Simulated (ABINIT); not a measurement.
# Excitons of PbI2 (P-3m1) on ever denser meshes, part 3 of 3

Wanted: excitons and ε₂ of PbI2 (P-3m1), with cost.

ABINIT 10.8.3; PBE and many-body steps on it, plane waves. Known limits of the many-body steps: not at the basis limit; no spin-orbit coupling; coarse k mesh; bindings not settled in the k mesh.

So far. Step 11 (Empty states on the mesh, 9×9×6 mesh, 48 bands): On this mesh the gap is 2.234 eV. Step 12 (k mesh (9×9×6)): The lowest state lies at 2.931 eV, 0.174 eV under the direct gap.

### Step 13. Empty states on the mesh, 12×12×6 mesh, 48 bands

This step: DFT, PBE, plane waves, norm-conserving pseudopotentials.

run.abi

```
acell 3*1.0 Angstrom
rprim 
  4.554999999978 0.000000000005 0.000000000000
  -2.277499999993 3.944745714217 0.000000000000
  0.000000000000 0.000000000000 6.977000000000
ntypat 2
znucl 82 53
natom 3
typat 1 2 2
xred 
  0.000000000000 0.000000000000 0.000000000000
  0.333333333333 0.666666666667 0.265000000000
  0.666666666667 0.333333333333 0.735000000000
pp_dirpath "pseudos"
pseudos "Pb.upf, I.upf"
ecut 34
ngkpt 12 12 6
nshiftk 1
shiftk 0 0 0
kptopt 1
chksymbreak 0
iscf -2
irdden 1
istwfk *1
nband 48
nbdbuf 4
tolwfr 1e-09
nstep 60
prtvol 0
indata_prefix "in"
outdata_prefix "out"
tmpdata_prefix "tmp"
```

Command:

```bash
$ OMP_NUM_THREADS=1 mpirun -n 4 abinit run.abi > log
```

Numbers of over 12 decimals in the logs are rounded to 6 here.

Output:

```text
.Version 10.8.3 of ABINIT. v10.8.2 released Aug 2026.

 Symmetries : space group P-3 m 1 (#164); Bravais hP (primitive hexag.)
[... echo of the input left out ...]
== DATASET  1 ==================================================================
-   mpi_nproc: 4, omp_nthreads: 1 (-1 if OMP is not activated)

--- !DatasetInfo
iteration_state: {dtset: 1, }
dimensions: {natom: 3, nkpt: 100, mband: 48, nsppol: 1, nspinor: 1, nspden: 1, mpw: 8051, }
cutoff_energies: {ecut:  34.0, pawecutdg:  -1.0, }
[...]
0.10829    0.11160    0.11160    0.11956    0.23685    0.26997    0.26997    0.38184
   0.42296    0.43621    0.43916    0.43916    0.46918    0.46918    0.48188    0.48188
 prteigrs : prtvol=0 or 1, do not print more k-points.

== END DATASET(S) ==============================================================
================================================================================

 -outvars: echo values of variables after computation  --------
            nband          48
             nkpt         100
          spgroup         164
 [... the other variables as echoed above ...]

 Calculation completed.
```

The job ended after 3.5 min (4 MPI ranks of Arm Neoverse V1, shared host; peak memory 0.89 GiB).

Numbers from this step:

```
gap                                                           : 2.234 eV
k of the valence top                                          : 0, 0, 0.5
k of the conduction bottom                                    : 0, 0, 0.5
least direct gap                                              : 2.234 eV
k points computed                                             : 100
lowest point of the top converged band, above the valence top : 7.984 eV
```

On this mesh the gap is 2.234 eV.

### Step 14. k mesh (12×12×6)

This step: Bethe-Salpeter equation on PBE with a scissors shift, plane waves, norm-conserving pseudopotentials.

run.abi: that of step 13 with these lines changed.

```diff
@@ -21,10 +21,21 @@
 chksymbreak 0
-iscf -2
+istwfk *1
+occopt 1
+irdwfk 1
+optdriver 99
+bs_calctype 1
+mbpt_sciss 0.871 eV
+bs_loband 35
+nband 37
+bs_exchange_term 1
+bs_coulomb_term 21
+bs_coupling 0
+bs_algorithm 1
+bs_freq_mesh 0 6 0.05 eV
+zcut 0.1 eV
+ecuteps 3
+ecutwfn 17
+inclvkb 2
+mdf_epsinf 6.09
 irdden 1
-istwfk *1
-nband 48
-nbdbuf 4
-tolwfr 1e-09
-nstep 60
-prtvol 0
 indata_prefix "in"
```

Output:

```text
.Version 10.8.3 of ABINIT. v10.8.2 released Aug 2026.

 Symmetries : space group P-3 m 1 (#164); Bravais hP (primitive hexag.)
[... echo of the input left out ...]
== DATASET  1 ==================================================================
-   mpi_nproc: 4, omp_nthreads: 1 (-1 if OMP is not activated)

--- !DatasetInfo
iteration_state: {dtset: 1, }
dimensions: {natom: 3, nkpt: 100, mband: 37, nsppol: 1, nspinor: 1, nspden: 1, mpw: 2860, }
cutoff_energies: {ecut:  17.0, pawecutdg:  -1.0, }
[...]
Writing KS-RPA macroscopic dielectric function without local fields to file: out_RPA_NLF_MDF
 Writing GW-RPA macroscopic dielectric function without local fields to file: out_GW_NLF_MDF
 Writing EXC Macroscopic dielectric function to file: out_EXC_MDF

== END DATASET(S) ==============================================================
================================================================================

 -outvars: echo values of variables after computation  --------
           etotal      0.0000000000E+00
            nband          37
             nkpt         100
          spgroup         164
 [... the other variables as echoed above ...]

 Calculation completed.
```

Elapsed: 2.6 min, on 4 MPI ranks; peak memory 3.9 GiB.

This step gave:

```yaml
direct_gap_of_the_transition_levels: 3.105 eV
transitions_in_the_window: 1728
first_strong_exciton_over_a_fiftieth_of_the_strongest_listed: 2.962 eV
lowest_state: 2.962 eV
binding_of_the_lowest_state_below_the_direct_gap: 0.1431 eV
coulomb_term_of_one_mesh_cell: 0.1409 eV
```

The binding is 1.0 times the screened Coulomb term of one mesh cell (0.14 eV), so it is not shown settled.

The lowest state lies at 2.962 eV, 0.143 eV under the direct gap.

Mean over the three Cartesian directions of q; broadening 0.1 eV; transition window only. Limits: finite bands, cutoff and mesh; no spin-orbit coupling; exciton not shown settled in the k mesh. The ε₂ by photon energy; read off at these points:

| photon energy (eV) | BSE | no electron-hole interaction | Kohn-Sham, no shift |
| --- | --- | --- | --- |
| 0.00 | 0 | 0 | 0 |
| 0.20 | 0.00357 | 0.0031 | 0.00597 |
| 0.40 | 0.00717 | 0.0063 | 0.0122 |
| 0.60 | 0.0110 | 0.00960 | 0.0189 |
| 0.80 | 0.0152 | 0.0132 | 0.0264 |
| 1.00 | 0.0198 | 0.0171 | 0.0352 |
| 1.20 | 0.0250 | 0.0216 | 0.0457 |
| 1.40 | 0.0312 | 0.0267 | 0.0590 |
| 1.60 | 0.0386 | 0.0327 | 0.0767 |
| 1.80 | 0.0478 | 0.0399 | 0.101 |
| 2.00 | 0.0595 | 0.0489 | 0.140 |
| 2.20 | 0.0751 | 0.0604 | 0.216 |
| 2.40 | 0.0968 | 0.0756 | 0.369 |
| 2.60 | 0.129 | 0.0967 | 0.702 |
| 2.80 | 0.187 | 0.128 | 1.41 |
| 3.00 | 0.310 | 0.186 | 2.44 |
| 3.20 | 0.599 | 0.296 | 4.29 |
| 3.40 | 1.13 | 0.620 | 5.96 |
| 3.60 | 2.41 | 0.995 | 9.00 |
| 3.80 | 4.22 | 2.03 | 8.10 |
| 4.00 | 5.80 | 3.77 | 7.75 |
| 4.20 | 7.98 | 5.19 | 6.27 |
| 4.25 | 8.53 | 5.7 | 6.35 |
| 4.40 | 6.81 | 8.18 | 4.50 |
| 4.50 | 6.08 | 9.09 | 2.57 |
| 4.60 | 5.91 | 8.34 | 1.80 |
| 4.80 | 4.62 | 8.16 | 0.965 |
| 5.00 | 4.74 | 6.54 | 0.718 |
| 5.20 | 4.66 | 5.96 | 0.311 |
| 5.40 | 2.69 | 2.27 | 0.228 |
| 5.60 | 1.35 | 1.20 | 0.175 |
| 5.80 | 0.977 | 0.773 | 0.111 |

The window of bands is narrower than in the first exciton run, so this row is not like for like with it.

### Step 15. Triplet (no exchange term)

run.abi: that of step 14 with these lines changed.

```diff
@@ -16,3 +16,3 @@
 ecut 34
-ngkpt 12 12 6
+ngkpt 3 3 2
 nshiftk 1
@@ -27,6 +27,6 @@
 mbpt_sciss 0.871 eV
-bs_loband 35
-nband 37
-bs_exchange_term 1
-bs_coulomb_term 21
+bs_loband 31
+nband 39
+bs_exchange_term 0
+bs_coulomb_term 11
 bs_coupling 0
@@ -38,4 +38,3 @@
 inclvkb 2
-mdf_epsinf 6.09
-irdden 1
+irdscr 1
 indata_prefix "in"
```

Output:

```text
.Version 10.8.3 of ABINIT. v10.8.2 released Aug 2026.

 Symmetries : space group P-3 m 1 (#164); Bravais hP (primitive hexag.)
[... echo of the input left out ...]
== DATASET  1 ==================================================================
-   mpi_nproc: 4, omp_nthreads: 1 (-1 if OMP is not activated)

--- !DatasetInfo
iteration_state: {dtset: 1, }
dimensions: {natom: 3, nkpt: 6, mband: 39, nsppol: 1, nspinor: 1, nspden: 1, mpw: 2844, }
cutoff_energies: {ecut:  17.0, pawecutdg:  -1.0, }
[...]
Writing KS-RPA macroscopic dielectric function without local fields to file: out_RPA_NLF_MDF
 Writing GW-RPA macroscopic dielectric function without local fields to file: out_GW_NLF_MDF
 Writing EXC Macroscopic dielectric function to file: out_EXC_MDF

== END DATASET(S) ==============================================================
================================================================================

 -outvars: echo values of variables after computation  --------
           etotal      0.0000000000E+00
            nband          39
             nkpt           6
          spgroup         164
 [... the other variables as echoed above ...]

 Calculation completed.
```

Run time: 8 s. Hardware: 4 MPI ranks; peak memory 0.47 GiB.

The lowest triplet lies at 2.593 eV; without spin-orbit coupling triplets are dark, so no spectrum is read.

### Step 16. Negative scissors

run.abi: that of step 15 with these lines changed.

```diff
@@ -26,6 +26,6 @@
 bs_calctype 1
-mbpt_sciss 0.871 eV
+mbpt_sciss -3.0 eV
 bs_loband 31
 nband 39
-bs_exchange_term 0
+bs_exchange_term 1
 bs_coulomb_term 11
@@ -33,4 +33,4 @@
 bs_algorithm 1
-bs_freq_mesh 0 6 0.05 eV
-zcut 0.1 eV
+bs_freq_mesh 0 2 0.05 eV
+zcut 0.15 eV
 ecuteps 3
```

Output:

```text
.Version 10.8.3 of ABINIT. v10.8.2 released Aug 2026.

 Symmetries : space group P-3 m 1 (#164); Bravais hP (primitive hexag.)
[... echo of the input left out ...]
== DATASET  1 ==================================================================
-   mpi_nproc: 4, omp_nthreads: 1 (-1 if OMP is not activated)

--- !DatasetInfo
iteration_state: {dtset: 1, }
dimensions: {natom: 3, nkpt: 6, mband: 39, nsppol: 1, nspinor: 1, nspden: 1, mpw: 2844, }
cutoff_energies: {ecut:  17.0, pawecutdg:  -1.0, }
electrons: {nelect:   7.20000000E+01, charge:   0.00000000E+00, occopt:   1.00000000E+00, tsmear:   1.00000000E-02, }

 Exciton: Calculation of dielectric properties by solving the Bethe-Salpeter equation
 in frequency domain and reciprocal space on a transitions basis set.
 Based on a program developed by L. Reining, V. Olevano, F. Sottile,
 S. Albrecht, and G. Onida. Incorporated in ABINIT by M. Giantomassi.

.Using double precision arithmetic ; gwpc =  8

[... cell and pseudopotentials left out ...]
--------------------------------------------------------------------------------

 ==== K-mesh for the wavefunctions ====
 Number of points in the irreducible wedge :     6
[... list of points left out ...]
 Together with 12 symmetry operations and time-reversal symmetry
 yields    18 points in the full Brillouin Zone.

 ==== Q-mesh for the screening function ====
 Number of points in the irreducible wedge :     6
[... list of points left out ...]
 Together with 12 symmetry operations and time-reversal symmetry
 yields    18 points in the full Brillouin Zone.

 vcoul_init : cutoff-mode = AUXILIARY_FUNCTION
 q-points for optical limit:   1
     1)      0.000010    0.000020    0.000030
 setmesh: FFT mesh size selected  =    20x   20x   36
[...]
q = (  0.000000  1.186419  0.000000) [r.l.u.]
 q = (  0.000000  0.000000  2.098397) [r.l.u.]
 Number of electrons calculated from density =   71.0651; Expected =   72.0000
 average of density, n =  0.084001
 r_s =    1.4165
 omega_plasma =   27.9574 [eV]

. Writing resonant excitonic Hamiltonian on file out_BSR; file size=   0.00 [Gb].
 Direct diagonalization of the resonant excitonic Hamiltonian, Matrix size= 324
. Using LAPACK sequential version.
 Excitonic eigenvalues in eV up to n=   32
  -7.03382  -3.28102  -2.84926  -1.15099  -0.93772  -0.32198  -0.30797  -0.27872
  -0.25173  -0.23431  -0.22359  -0.20278  -0.19193  -0.17338  -0.14906  -0.10169
  -0.07674  -0.01422  -0.00122   0.00927   0.02724   0.06197   0.08687   0.09981
   0.12100   0.16876   0.20211   0.21697   0.22317   0.22984   0.25003   0.34647

 First excitonic eigenvalue=   -7.03 [eV]
 Last  excitonic eigenvalue=   13.03 [eV]

 GW  direct gap       0.00  0.00 [eV]
 EXC direct gap       0.00  0.00 [eV]
 EXC binding energy  -0.00  0.00 [eV]

 Excitonic eigenvalues up to the GW energy gap [eV]

 Macroscopic dielectric function:
 omega [eV] <KS_RPA_nlf>  <GW_RPA_nlf>  <BSE>
   0.0000   6.2000   0.0000  22.8200   0.0000  -3.4627   0.0000
   0.0500   6.2009   0.0054  22.9387   1.5996  -2.3897  -3.7164
   0.1000   6.2035   0.0108  22.9037   3.6721   0.3271  -6.1551
[...]
0.4000   6.2575   0.0440  16.7062   9.0744  11.6734   2.0233
   0.4500   6.2731   0.0499  16.1934   9.8121   9.9281   4.5692

 Writing KS-RPA macroscopic dielectric function without local fields to file: out_RPA_NLF_MDF
 Writing GW-RPA macroscopic dielectric function without local fields to file: out_GW_NLF_MDF
 Writing EXC Macroscopic dielectric function to file: out_EXC_MDF

== END DATASET(S) ==============================================================
================================================================================

 -outvars: echo values of variables after computation  --------
           etotal      0.0000000000E+00
            nband          39
             nkpt           6
          spgroup         164
 [... the other variables as echoed above ...]

 Calculation completed.
```

Wall time 7.9 s (4 MPI ranks); peak memory 0.47 GiB; 31 s of CPU time.

The run ended normally, though the input holds a fault or crude settings.

The fault put into this input: negative scissors.

### Step 17. The runs together

Times are wall times on 4 MPI ranks of Arm Neoverse V1, shared host, good to a factor of about two.

| run | mesh | transitions | broadening (eV) | direct gap (eV) | lowest state (eV) | binding (eV) | mesh cell's term (eV) | tallest peak (eV) | height | time |
| --- | --- | --- | --- | --- | --- | --- | --- | --- | --- | --- |
| excitons | 3×3×2 | 324 | 0.1 | 3.105 | 2.677 | 0.428 | 0.512 | 3.85 | 22.5 | 8 s |
| model screening | 3×3×2 | 36 | 0.1 | 3.105 | 2.689 | 0.416 | 0.512 | 4.00 | 16.1 | 4.9 s |
| k mesh (3×3×4) | 3×3×4 | 72 | 0.1 | 3.105 | 2.854 | 0.251 | 0.406 | 4.20 | 11.0 | 6.5 s |
| k mesh (6×6×4) | 6×6×4 | 288 | 0.1 | 3.105 | 2.855 | 0.250 | 0.256 | 4.20 | 9.21 | 14 s |
| k mesh (9×9×6) | 9×9×6 | 972 | 0.1 | 3.105 | 2.931 | 0.174 | 0.171 | 4.25 | 8.63 | 59 s |
| k mesh (12×12×6) | 12×12×6 | 1728 | 0.1 | 3.105 | 2.962 | 0.143 | 0.141 | 4.25 | 8.53 | 2.6 min |
| triplet (no exchange term) | 3×3×2 | 324 | 0.1 | 3.105 | 2.593 | 0.512 | 0.512 | - | - | 8 s |

### Step 18. Results

| Item | Value |
| --- | --- |
| excitons | lowest state 2.677 eV (not settled in the k mesh) |
| model screening | lowest state 2.689 eV (not settled in the k mesh) |
| k mesh (3×3×4) | lowest state 2.854 eV (not settled in the k mesh) |
| k mesh (6×6×4) | lowest state 2.855 eV (not settled in the k mesh) |
| k mesh (9×9×6) | lowest state 2.931 eV (not settled in the k mesh) |
| k mesh (12×12×6) | lowest state 2.962 eV (not settled in the k mesh) |
| triplet (no exchange term) | lowest state 2.593 eV (not settled in the k mesh) |

**Reading.** On the 3×3×2 mesh the lowest exciton lies at 2.677 eV, 0.428 eV below the direct gap; one cell of the mesh carries a screened Coulomb term of 0.51 eV by a cubic estimate, rough for this lattice, so this binding is not shown settled. Between the two densest meshes the binding falls by 1.05 of the fall in the mesh cell's term (the screened Coulomb energy of a charge repeated on the supercell that the mesh stands for). The binding is still 1.0 times that term, so the mesh does not resolve the exciton and no limit can be drawn. Model screening, against «excitons (3×3×2)»: the lowest state moves by +0.012 eV (keys changed: bs_loband, nband, bs_coulomb_term, irdscr, mdf_epsinf and irdden). k mesh (3×3×4), against «model screening (3×3×2)»: the lowest state moves by +0.165 eV (keys changed: ngkpt). k mesh (6×6×4), against «k mesh (3×3×4)»: the lowest state stays within 0.01 eV (keys changed: ngkpt). k mesh (9×9×6), against «k mesh (6×6×4)»: the lowest state moves by +0.076 eV (keys changed: ngkpt). k mesh (12×12×6), against «k mesh (9×9×6)»: the lowest state moves by +0.031 eV (keys changed: ngkpt). Triplet (no exchange term), against «excitons (3×3×2)»: the lowest state moves by −0.084 eV (keys changed: bs_exchange_term). Triplets are dark. A rigid shift treats all transitions alike. In the G0W0 table the openings from the upper filled bands to the empty bands at the same k run from +0.87 to +1.20 eV (median +1.12), where the shift is +0.87 eV, so peaks stand off by such differences. Lines within a few meV of each other can be one level split by numerical noise, or distinct levels. Screening is static and electronic alone, and only transitions inside the band window count. The 3×3×2 mesh is coarse for this cell, which bears on the long-range parts of exchange and screening. Where an edge is built on 6p states of lead, bismuth or thallium, scalar-relativistic gaps usually stand too wide, by a few tenths to over one eV. The many-body steps are scalar-relativistic: spin-orbit coupling is not in them.

[Paths, hosts, dates, memory and timing lines, banners, echoed tables and standing remarks are left out of the program output.]

[Logs are printed without paths, hosts, clocks, repeated set-up lines and the standing remarks that a program may print on its own settings, such as how far it seeks lower states.]

[Runs of the session that timed out or met a known fault of the program may be left out.]

[Hosts, paths, dates, database ids (printed as entryN), source tags and the programs' standing remarks are cut or masked in the printed files.]

[G0W0 gaps are taken among the corrected bands and points alone; a level outside them can change the order at an edge.]

[Where the unnamed code stands beside ABINIT at settings called matched, ABINIT's density can come from a denser mesh and the files from another edition; pairs whose starting gaps differed by over 0.03 eV were left out, so agreement reads better than it is.]
